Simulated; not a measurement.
# Cost against accuracy in the optics of BiS (model structure)

How far do the settings move the optical read-outs of BiS (model structure)? The cell was made here by substitution or stacking, whether or not such a phase is known.

Main program and level: unnamed code; DFT, PBE, plane-wave PAW, default files, scalar-relativistic, independent-particle optical response without local fields.

### Step 1. Starting point

The cell holds 4 atoms: 2 Bi and 2 S. Its edges and angles: a = 4.041 Å, b = 4.041 Å, c = 30.243 Å, α = 90.0°, β = 90.0°, γ = 87.2°. All Se replaced by S in a single layer of BiSe. Vacuum lies along c. The height across the vacuum is the one that the program set for its solve, not the one typed.

As a file:

```cif
data_structure
_symmetry_space_group_name_H-M 'P 1'
_symmetry_Int_Tables_number 1
_cell_length_a 4.0410
_cell_length_b 4.0410
_cell_length_c 30.2430
_cell_angle_alpha 90.000
_cell_angle_beta 90.000
_cell_angle_gamma 87.158
_cell_volume 493.25
loop_
_atom_site_label
_atom_site_type_symbol
_atom_site_fract_x
_atom_site_fract_y
_atom_site_fract_z
_atom_site_occupancy
Bi1 Bi 0.00000 0.00000 0.37387 1
Bi2 Bi 0.44456 0.44456 0.26735 1
S3 S 0.96916 0.96916 0.28571 1
S4 S 0.47540 0.47540 0.35551 1
```

### Step 2. Relaxation

Spectra hang on bond lengths, so the cell is first brought to its minimum.

This step: DFT, PBE, plane-wave PAW, default files, scalar-relativistic, relaxation.

File input.yaml:

```yaml
crystal:
  lattice:
    - [4.04101305, 0.0, 0.0]
    - [0.20037739, 4.03604204, 0.0]
    - [0.0, 0.0, 19.3923721]
  atoms:
    - { symbol: Bi, position: [0.0, 0.0, 0.58306069] }
    - { symbol: Bi, position: [0.44455791, 0.44455791, 0.41693931] }
    - { symbol: S, position: [0.96915538, 0.96915538, 0.44557899] }
    - { symbol: S, position: [0.47540253, 0.47540253, 0.55442101] }
  periodic: [true, true, false]
kpoints:
  mp_grid: { grid: [7, 7, 1] }
scf:
  occupations: { method: fermi_dirac, width: 0.05 }
hamiltonian:
  xc: pbe
  pseudopotentials: { kind: paw }
output:
  forces: true
  stress: true
relax:
  f_tol: 0.02
  max_steps: 50
  cell: {}
```

On the command line:

```console
$ dft run input.yaml --threads 4 --pin off --max-ram 8192MiB --backend cpu --events-out ev --progress --plain --runs-dir out
```

Numbers of over 12 decimals in the logs are rounded to 6 here.

Output:

```text
[...]
cell:  # Å, volume = 482.7741 Å³
    - [3.994698, -0.079586, 0]
    - [0.118593, 3.993730, 0]
    - [0, 0, 30.242975]
  atoms:
    - { symbol: Bi, position: [-0.00736717, -0.00736717, 0.378280] }
    - { symbol: Bi, position: [0.451925, 0.451925, 0.262939] }
    - { symbol: S, position: [0.988355, 0.988355, 0.279157] }
    - { symbol: S, position: [0.456203, 0.456203, 0.362062] }
[key lines of the parts left out:]
SCF converged after 6 iterations
Free energy (F): -26597.259566 eV
Fermi energy:    -3.800849 eV
P = ½ c Tr σ = 0.0169 N/m
```

Elapsed: 92 s, on 4 threads of AMD EPYC 7R43, shared host; peak memory 0.89 GiB; 4.9 min of CPU time.

With the open boundary the program solves in a cell lengthened to 30.2 Å along the normal; volumes below are of that cell.

Relaxation path:

```csv
step,energy less that of the first step (eV),largest force component (eV/Å),volume (Å³)
1,0.0000,0.8291,493.25
2,-0.1659,0.0939,501.26
3,-0.1866,0.0670,498.99
4,-0.1954,0.0542,495.87
5,-0.2017,0.0925,492.21
6,-0.1740,0.1933,467.65
7,-0.2158,0.0725,484.62
8,-0.2178,0.0490,480.17
9,-0.2199,0.0042,482.52
10,-0.2196,0.0241,483.43
11,-0.2200,0.0108,483.08
12,-0.2201,0.0027,482.77
13*,-0.2197,0.0028,482.77
```

Relaxation steps marked * repeat the geometry before them on a plane-wave basis chosen anew for their cell, so energy and pressure can jump there. Relaxation steps 6, 10 were tried and not accepted.

Forces are held to the 4 operations that the run works with; a distortion that breaks them can't arise in this run.

| cell as run | before | after | change |
| --- | --- | --- | --- |
| a (Å) | 4.041 | 3.995 | -1.1 % |
| b (Å) | 4.041 | 3.995 | -1.1 % |
| γ (°) | 87.16 | 89.44 | +2.6 % |

The atoms that moved most (Å, along periodic axes as changes of fractional coordinates times the final cell, across vacuum about the mean position):

```csv
atom,dx,dy,dz,length
S3,0.079,0.075,-0.198,0.226
S4,-0.079,-0.075,0.198,0.226
Bi1,-0.030,-0.029,0.133,0.140
Bi2,0.030,0.029,-0.133,0.140
```

Final coordinates:

```xyz
4
Lattice="3.9947 -0.0796 0.0000 0.1186 3.9937 0.0000 0.0000 0.0000 30.2430" Properties=species:S:1:pos:R:3
Bi   -0.0303   -0.0288   11.4403
Bi    1.8589    1.7689    7.9521
S     4.0654    3.8686    8.4425
S     1.8765    1.7856   10.9498
```

The relaxation ends with a largest force component of 0.0028 eV/Å.

### Step 3. Spectrum

The spectrum is a sum over vertical transitions between filled and empty bands at the fixed density, so many empty bands are needed.

This step: DFT, PBE, plane-wave PAW, default files, scalar-relativistic, independent-particle optical response without local fields.

File input.yaml:

```yaml
crystal:
  lattice:
    - [3.9946976039, -0.0795857477, 0.0]
    - [0.1185929494, 3.9937299045, 0.0]
    - [0.0, 0.0, 18.49]
  atoms:
    - { symbol: Bi, position: [-0.0073671738, -0.0073671738, 0.5943283071] }
    - { symbol: Bi, position: [0.4519250838, 0.4519250838, 0.4056716929] }
    - { symbol: S, position: [0.9883551868, 0.9883551868, 0.432198063] }
    - { symbol: S, position: [0.4562027232, 0.4562027232, 0.567801937] }
kpoints:
  mp_grid: { grid: [9, 9, 1] }
scf:
  occupations: { method: fermi_dirac, width: 0.1 }
hamiltonian:
  xc: pbe
  pseudopotentials: { kind: paw }
output:
  optics:
    e_range: [0, 10]
    de: 0.05
    sigma: 0.1
    drude_damping: 0.1
    nscf_kmesh: { grid: [16, 16, 1] }
    bands: { spectra_wanted_up_to: 10 }
```

Output:

```text
[...]
Crystal: 4 atoms, lattice volume = 295.159 Å³
Basis set: ecut = 420 eV, 5785 PW (Γ)
Bands: 26, of which v1, the nominal top of the filled ones, is band 21 counted from 1 (20 counted from 0)
[...]
k-points: 25 of 81
[...]
SCF 1 converged in 10 iterations: F = -26597.284230 eV  dr2 = 2.15e-12
[...]
SCF converged after 10 iterations
Free energy (F): -26597.284230 eV
[...]
Fermi energy:    0.976170 eV
[...]
(head of the table of spectra)
# intraband_term = drude
# n_periodic_directions = 2
# eps1_interband_at_0(xx yy zz xy xz yz) = 57.829467 58.751391 7.281669 -9.284792 -1.697979 -1.615771
# eps1_interband_at_0_completed(xx yy zz) = 57.874550 58.796485 7.327445
# k_sum = mesh_cells
# eps2_relative_error = 0.0020
# drude_weight_relative_error = 0.0029
# eps1_interband_at_0_relative_error = 0.0065
# f_sum_interband_n_eff(xx yy zz) = 25.503577 25.499722 26.622124
# f_sum_interband_n_eff_momentum_only(xx yy zz) = 22.511453 22.505253 23.556728
# fermi_ev = 0.949736
# fermi_mp_grid = 16 16 1
# fermi_mp_shift = 0 0 0
# occupation_method = fermi_dirac
# smearing_width_ev = 1e-1
# drude_damping_ev = 1e-1
# drude_plasma_energy_squared_ev2(xx yy zz xy xz yz) = 6.024588 6.037614 0.000000 -0.131189 0.000000 0.000000
# drude_plasma_energy_ev(xx yy zz) = 2.454504 2.457156 0.000000
# f_sum_intraband_n_eff(xx yy zz) = 1.289642 1.292430 0.000000
# f_sum_n_eff(xx yy zz) = 26.793219 26.792152 26.622124 of n_electrons = 42.000000
```

Elapsed: 2.3 min, on 4 threads; peak memory 2.4 GiB; 8.7 min of CPU time.

Numbers from this step:

- strongest absorbance peak: 3.329 eV
- peak absorbance: 20.60 %
- bands summed: 75
- spectra valid up to: 16.59 eV
- program's estimate of the k-sum error in Im epsilon: 0.2 %
- electrons in the f-sum: 26.79

The absorbance of the free sheet, E ∥ x or y by photon energy; read off at these points:

| photon energy (eV) | absorbance of the free sheet, E ∥ x or y (%) |
| --- | --- |
| 0.500 | 13.5 |
| 0.550 | 13.9 |
| 0.750 | 12.2 |
| 1.000 | 15.6 |
| 1.100 | 16.3 |
| 1.250 | 11.7 |
| 1.500 | 7.77 |
| 1.750 | 4.46 |
| 2.000 | 3.76 |
| 2.250 | 5.97 |
| 2.500 | 13.0 |
| 2.750 | 18.4 |
| 3.000 | 19.0 |
| 3.250 | 19.9 |
| 3.350 | 20.5 |
| 3.500 | 17.4 |
| 3.750 | 14.5 |
| 4.000 | 12.0 |
| 4.250 | 9.84 |
| 4.500 | 8.66 |
| 4.750 | 7.96 |
| 5.000 | 7.66 |
| 5.250 | 7.73 |
| 5.500 | 8.64 |
| 5.700 | 12.3 |
| 5.750 | 11.9 |
| 6.000 | 8.68 |
| 6.250 | 7.17 |
| 6.500 | 6.11 |
| 6.750 | 6.87 |
| 7.000 | 5.57 |
| 7.250 | 5.71 |
| 7.500 | 5.46 |
| 7.750 | 5.58 |
| 8.000 | 6.53 |
| 8.250 | 7.25 |
| 8.500 | 10.6 |
| 8.600 | 11.6 |
| 8.750 | 9.09 |
| 9.000 | 8.63 |
| 9.250 | 6.72 |
| 9.500 | 7.30 |
| 9.750 | 5.73 |
| 10.000 | 5.11 |

The most distinct maxima of the absorbance of the free sheet, E ∥ x or y lie at 1.10, 3.35, 5.70 and 8.60 eV, the highest at 3.35 eV.

### Step 4. Spin-orbit coupling

Does spin-orbit coupling matter here? It needs spinor wave functions, so it costs several times more.

This step: DFT, PBE, plane-wave PAW, default files, with spin-orbit coupling, independent-particle optical response without local fields.

input.yaml, as its differences from that of step 3:

```diff
@@ -16,3 +16,6 @@
   xc: pbe
-  pseudopotentials: { kind: paw }
+  pseudopotentials: { kind: paw_fr }
+magnetization:
+  noncollinear: true
+  spin_orbit: true
 output:
```

Output:

```text
Engine: dft, x86_64-unknown-linux-gnu
Pseudopotentials: kind: paw_fr
Pseudopotential: Bi, paw_fr, valence charge 15, recommended cutoff 420 eV (normal), Bi.paw#standard-fr
Pseudopotential: S, paw_fr, valence charge 6, recommended cutoff 420 eV (normal), S.paw#standard-fr
Functional definition: PBE
  parameter kappa = 0.804
  parameter beta = 0.066725
  exchange = pbe_x(kappa = kappa, mu = beta*pi^2/3)
  correlation = pbe_c(beta = beta)
non-collinear run that drives no moment, with spin-orbit: no starting moment large enough to seed its density (crystal.atoms[].spin), no starting occupations that ask for one, no magnetisation constraint and no magnetic field, so the semilocal B_xc is pinned to zero
Crystal: 4 atoms, lattice volume = 295.159 Å³
Basis set: ecut = 420 eV, 5785 PW (Γ)
Bands: 52, of which v1, the nominal top of the filled ones, is band 42 counted from 1 (41 counted from 0)
Symmetry: 4 space group operations + 4 with time reversal
Magnetic group: BNS 12.59 (UNI 66), of the structure as read, at distance tolerance 6.7e-5 Å
k-points: 25 of 81
Projection manifold: j_resolved (fully-relativistic pseudo-atomic orbitals)
Non-local potential: Bi, projectors of the file, l = 0: 2, l = 1: 4, l = 2: 4, l = 3: 4
Non-local potential: S, projectors of the file, l = 0: 2, l = 1: 4, l = 2: 4
PAW form: soft (Blöchl's): semilocal exchange-correlation on the pseudo side does not see the compensation charge
PAW one-centre angular grid: Bi, 590 points (default); XC on 96 Gauss nodes
PAW one-centre angular grid: S, 110 points (default); XC on 64 Gauss nodes
Initial density: superposition of atomic densities (neutral atoms: chi_scale 0, normalization atom)
Initial wavefunctions: pseudopotential atomic-orbital guess
Functional: x = pbe(κ = 0.804, μ = 0.219515), c = pbe(β = 0.066725)
SCF iter   1: F=—  HF=-26681.941619 eV  |F-HF|=—  |Δ(HF+E_count)|=         —  Δρ=1.98e-2  dr2=3.15e0  dr2_m=0.00e0 (ungated)  ethr=3.10e-3  |M|=0.00e0 ∫|m|=0.00e0 μB  |m|>n=0.0e0 m-floor=0.0e0 τ_xc=0.0e0  β_m=1.00  ⟨swp⟩=10.4  Hψ=3478  notcnv=0
preconditioner: auto → LDOS  [metal: Δε(μ)=0.061 eV  Ē_g=8.753 eV  σ=0.100 eV  W_gap=0.15  n_scr=38 (ndim 8)  ℏωp=10.1 eV  f_vac=0.585  D(μ)=1.46/eV (n_scr^D=4)  β→1.0]
spin=Noncollinear: LDOS preconditioning applied to the charge; magnetization (m_x, m_y, m_z) channels mix plain (no charge-response kernel on spin).
SCF iter   2: F=—  HF=-26681.258790 eV  |F-HF|=—  |Δ(HF+E_count)|=   6.83e-1  Δρ=8.71e-3  dr2=4.83e-1  dr2_m=0.00e0 (ungated)  ethr=3.10e-3  |M|=0.00e0 ∫|m|=0.00e0 μB  |m|>n=0.0e0 m-floor=0.0e0 τ_xc=0.0e0  β_m=0.88  ⟨swp⟩=4.0  Hψ=1253  notcnv=0  defer=16
SCF iter   3: F=—  HF=-26681.164675 eV  |F-HF|=—  |Δ(HF+E_count)|=   9.41e-2  Δρ=1.96e-3  dr2=3.74e-2  dr2_m=0.00e0 (ungated)  ethr=1.15e-3  |M|=0.00e0 ∫|m|=0.00e0 μB  |m|>n=0.0e0 m-floor=0.0e0 τ_xc=0.0e0  β_m=0.80  ⟨swp⟩=3.8  Hψ=1173  notcnv=0  defer=14
SCF iter   4: F=—  HF=-26681.158379 eV  |F-HF|=—  |Δ(HF+E_count)|=   6.30e-3  Δρ=6.86e-4  dr2=2.76e-3  dr2_m=0.00e0 (ungated)  ethr=8.91e-5  |M|=0.00e0 ∫|m|=0.00e0 μB  |m|>n=0.0e0 m-floor=0.0e0 τ_xc=0.0e0  β_m=0.71  ⟨swp⟩=2.8  Hψ=1277  notcnv=0  defer=14
SCF iter   5: F=—  HF=-26681.157904 eV  |F-HF|=—  |Δ(HF+E_count)|=   4.75e-4  Δρ=1.16e-4  dr2=4.19e-5  dr2_m=0.00e0 (ungated)  ethr=6.56e-6  |M|=0.00e0 ∫|m|=0.00e0 μB  |m|>n=0.0e0 m-floor=0.0e0 τ_xc=0.0e0  β_m=0.82  ⟨swp⟩=3.0  Hψ=1180  notcnv=0  defer=14
SCF iter   6: F=—  HF=-26681.157942 eV  |F-HF|=—  |Δ(HF+E_count)|=   3.82e-5  Δρ=3.36e-5  dr2=4.21e-6  dr2_m=0.00e0 (ungated)  ethr=9.97e-8  |M|=0.00e0 ∫|m|=0.00e0 μB  |m|>n=0.0e0 m-floor=0.0e0 τ_xc=0.0e0  β_m=0.72  ⟨swp⟩=2.0  Hψ=1134  notcnv=0  defer=14
SCF iter   7: F=—  HF=-26681.157978 eV  |F-HF|=—  |Δ(HF+E_count)|=   3.58e-5  Δρ=5.82e-6  dr2=1.21e-7  dr2_m=0.00e0 (ungated)  ethr=1.00e-8  |M|=0.00e0 ∫|m|=0.00e0 μB  |m|>n=0.0e0 m-floor=0.0e0 τ_xc=0.0e0  β_m=0.86  ⟨swp⟩=2.9  Hψ=1225  notcnv=0  defer=14
SCF iter   8: F=—  HF=-26681.157978 eV  |F-HF|=—  |Δ(HF+E_count)|=   6.58e-8  Δρ=1.76e-6  dr2=1.01e-8  dr2_m=0.00e0 (ungated)  ethr=2.88e-10  |M|=0.00e0 ∫|m|=0.00e0 μB  |m|>n=0.0e0 m-floor=0.0e0 τ_xc=0.0e0  β_m=0.80  ⟨swp⟩=3.0  Hψ=1399  notcnv=0  defer=14
SCF iter   9: F=—  HF=-26681.157978 eV  |F-HF|=—  |Δ(HF+E_count)|=  6.98e-10  Δρ=4.52e-7  dr2=6.31e-10  dr2_m=0.00e0 (ungated)  ethr=2.41e-11  |M|=0.00e0 ∫|m|=0.00e0 μB  |m|>n=0.0e0 m-floor=0.0e0 τ_xc=0.0e0  β_m=0.78  ⟨swp⟩=2.0  Hψ=1121  notcnv=0  defer=14
SCF iter  10: F=—  HF=-26681.157978 eV  |F-HF|=—  |Δ(HF+E_count)|=  1.09e-11  Δρ=1.36e-7  dr2=6.55e-11  dr2_m=0.00e0 (ungated)  ethr=1.50e-12  |M|=0.00e0 ∫|m|=0.00e0 μB  |m|>n=0.0e0 m-floor=0.0e0 τ_xc=0.0e0  β_m=0.73  ⟨swp⟩=2.0  Hψ=1187  notcnv=0  defer=14
SCF iter  11: F=-26681.157978 eV  HF=-26681.157978 eV  |F-HF|=2.55e-11  |Δ(HF+E_count)|=  2.18e-11  Δρ=3.12e-8  dr2=2.81e-12  dr2_m=0.00e0 (ungated)  ethr=1.00e-12  |M|=0.00e0 ∫|m|=0.00e0 μB  |m|>n=0.0e0 m-floor=0.0e0 τ_xc=0.0e0  ⟨swp⟩=7.3  Hψ=1807  notcnv=0
SCF 1 converged in 11 iterations: F = -26681.157978 eV  dr2 = 2.81e-12
[...]
NSCF: frozen V_eff on 73 k-points
```

The job ended after 25 min (4 threads; peak memory 6.5 GiB).

The column dr2 measures how far the density is from self-consistency, as an energy; F and HF (Harris–Foulkes) agree once it is small.

The run was cut off at the time limit after its SCF cycle had converged; no result of it is taken.

### Step 5. Biaxial strain, x -4.0 %, y -4.0 %

Deforming the cell changes overlaps and with them gaps and oscillator strengths.

This step: DFT, PBE, plane-wave PAW, default files, scalar-relativistic, independent-particle optical response without local fields.

input.yaml, the sections that differ from step 4:

```yaml
crystal:
  lattice:
    - [3.8349096997, -0.0764023178, 0.0]
    - [0.1138492314, 3.8339807083, 0.0]
    - [0.0, 0.0, 18.49]
  atoms:
    - { symbol: Bi, position: [-0.0073671738, -0.0073671738, 0.5943283071] }
    - { symbol: Bi, position: [0.4519250838, 0.4519250838, 0.4056716929] }
    - { symbol: S, position: [0.9883551868, 0.9883551868, 0.432198063] }
    - { symbol: S, position: [0.4562027232, 0.4562027232, 0.567801937] }
hamiltonian:
  xc: pbe
  pseudopotentials: { kind: paw }
# kpoints, scf, output: as in step 4
# magnetization: removed
```

Output:

```text
[...]
Crystal: 4 atoms, lattice volume = 272.019 Å³
Basis set: ecut = 420 eV, 5329 PW (Γ)
Bands: 26, of which v1, the nominal top of the filled ones, is band 21 counted from 1 (20 counted from 0)
[...]
k-points: 25 of 81
[...]
SCF 1 converged in 10 iterations: F = -26597.038763 eV  dr2 = 3.94e-12
[...]
SCF converged after 10 iterations
Free energy (F): -26597.038763 eV
[...]
Fermi energy:    1.463259 eV
[...]
(head of the table of spectra)
# intraband_term = drude
# n_periodic_directions = 2
[...]
# eps1_interband_at_0_completed(xx yy zz) = 65.644661 66.704100 7.439152
# k_sum = mesh_cells
# eps2_relative_error = 0.0021
# drude_weight_relative_error = 0.0055
# eps1_interband_at_0_relative_error = 0.0065
# f_sum_interband_n_eff(xx yy zz) = 26.038197 26.037710 26.856385
# f_sum_interband_n_eff_momentum_only(xx yy zz) = 22.874969 22.873078 23.653035
# fermi_ev = 1.435043
# fermi_mp_grid = 16 16 1
# fermi_mp_shift = 0 0 0
# occupation_method = fermi_dirac
# smearing_width_ev = 1e-1
# drude_damping_ev = 1e-1
[...]
# drude_plasma_energy_ev(xx yy zz) = 2.404128 2.403094 0.000000
# f_sum_intraband_n_eff(xx yy zz) = 1.140248 1.139268 0.000000
# f_sum_n_eff(xx yy zz) = 27.178445 27.176977 26.856385 of n_electrons = 42.000000
```

The job ended after 1.9 min (4 threads; peak memory 2.1 GiB).

Read-outs, printed or worked out from the files:

```
strongest absorbance peak                           : 2.855 eV
peak absorbance                                     : 22.33 %
bands summed                                        : 73
spectra valid up to                                 : 17.12 eV
program's estimate of the k-sum error in Im epsilon : 0.21 %
electrons in the f-sum                              : 27.18
```

The atoms keep their fractional positions in the strained cell; they aren't relaxed.

The absorbance of the free sheet has structure finer than the step of the table below, so its rows give means over 0.25 eV, whole bins alone (the curve runs from 0.3 to 10 eV). Peaks (eV: height): base run 1.100: 16.3, 3.350: 20.5, 5.700: 12.3, 8.600: 11.6; biaxial strain, x -4.0 %, y -4.0 % 0.600: 13.9, 2.850: 22.3, 5.800: 13.8, 7.100: 10.8, 8.800: 9.49.

The runs together. The absorbance of the free sheet by photon energy; means over each step:

| photon energy (eV) | base run (%) | biaxial strain, x -4.0 %, y -4.0 % (%) |
| --- | --- | --- |
| 0.50 | 12.9 | 12.2 |
| 0.75 | 12.6 | 12.6 |
| 1.00 | 15.3 | 13.0 |
| 1.25 | 12.0 | 12.2 |
| 1.50 | 7.46 | 10.7 |
| 1.75 | 4.59 | 8.22 |
| 2.00 | 3.94 | 6.35 |
| 2.25 | 6.20 | 6.86 |
| 2.50 | 13.0 | 9.47 |
| 2.75 | 18.0 | 18.3 |
| 3.00 | 18.8 | 20.2 |
| 3.25 | 20.0 | 19.7 |
| 3.50 | 17.6 | 20.2 |
| 3.75 | 14.5 | 19.3 |
| 4.00 | 12.0 | 16.6 |
| 4.25 | 9.88 | 13.4 |
| 4.50 | 8.66 | 11.2 |
| 4.75 | 7.97 | 9.72 |
| 5.00 | 7.66 | 8.70 |
| 5.25 | 7.74 | 8.07 |
| 5.50 | 9.04 | 8.66 |
| 5.75 | 11.5 | 12.2 |
| 6.00 | 8.93 | 12.5 |
| 6.25 | 7.13 | 10.1 |
| 6.50 | 6.32 | 8.39 |
| 6.75 | 6.73 | 9.09 |
| 7.00 | 5.70 | 10.0 |
| 7.25 | 5.64 | 9.73 |
| 7.50 | 5.45 | 7.78 |
| 7.75 | 5.60 | 6.53 |
| 8.00 | 6.57 | 6.49 |
| 8.25 | 7.43 | 7.42 |
| 8.50 | 10.2 | 7.09 |
| 8.75 | 9.36 | 8.98 |
| 9.00 | 8.24 | 7.20 |
| 9.25 | 6.92 | 7.04 |
| 9.50 | 7.17 | 7.27 |
| 9.75 | 5.91 | 6.20 |

The strongest peak goes from 3.33 to 2.86 eV, at about the same cost.

### Step 6. A changed input

In this try the input is made faulty on purpose, to show what that does.

input.yaml, as its differences from that of step 5:

```diff
@@ -2,4 +2,4 @@
   lattice:
-    - [3.8349096997, -0.0764023178, 0.0]
-    - [0.1138492314, 3.8339807083, 0.0]
+    - [3.9946976039, -0.0795857477, 0.0]
+    - [0.1185929494, 3.9937299045, 0.0]
     - [0.0, 0.0, 18.49]
@@ -14,2 +14,3 @@
   occupations: { method: fermi_dirac, width: 0.1 }
+  max_iter: 60
 hamiltonian:
@@ -25 +26,2 @@
     bands: { spectra_wanted_up_to: 10 }
+    scheme: tetrahedron
```

Output:

```text
Error: YAML parse error: error: line 27 column 5: unknown variant `tetrahedron`, expected one of fermi_dirac, gaussian, methfessel_paxton
  --> <input>:27:5
   |
25 |     nscf_kmesh: { grid: [16, 16, 1] }
26 |     bands: { spectra_wanted_up_to: 10 }
27 |     scheme: tetrahedron
   |     ^ unknown variant `tetrahedron`, expected one of fermi_dirac, gaussian, methfessel_paxton
```

Run time: 0.08 s. Hardware: 4 threads; peak memory 0.03 GiB.

The run ended with an error.

The program's message: “Error: YAML parse error: error: line 27 column 5: unknown variant `tetrahedron`, expected one of fermi_dirac, gaussian, methfessel_paxton”

The change that led to it: output.optics.scheme = "tetrahedron".

The base run's input doesn't have this fault.

(Part 1 of 2 ends here.)

[Logs are printed without paths, hosts, clocks, repeated set-up lines and the standing remarks that a program may print on its own settings, such as how far it seeks lower states.]

[Hosts, paths, dates, database ids (printed as entryN), source tags and the programs' standing remarks are cut or masked in the printed files.]
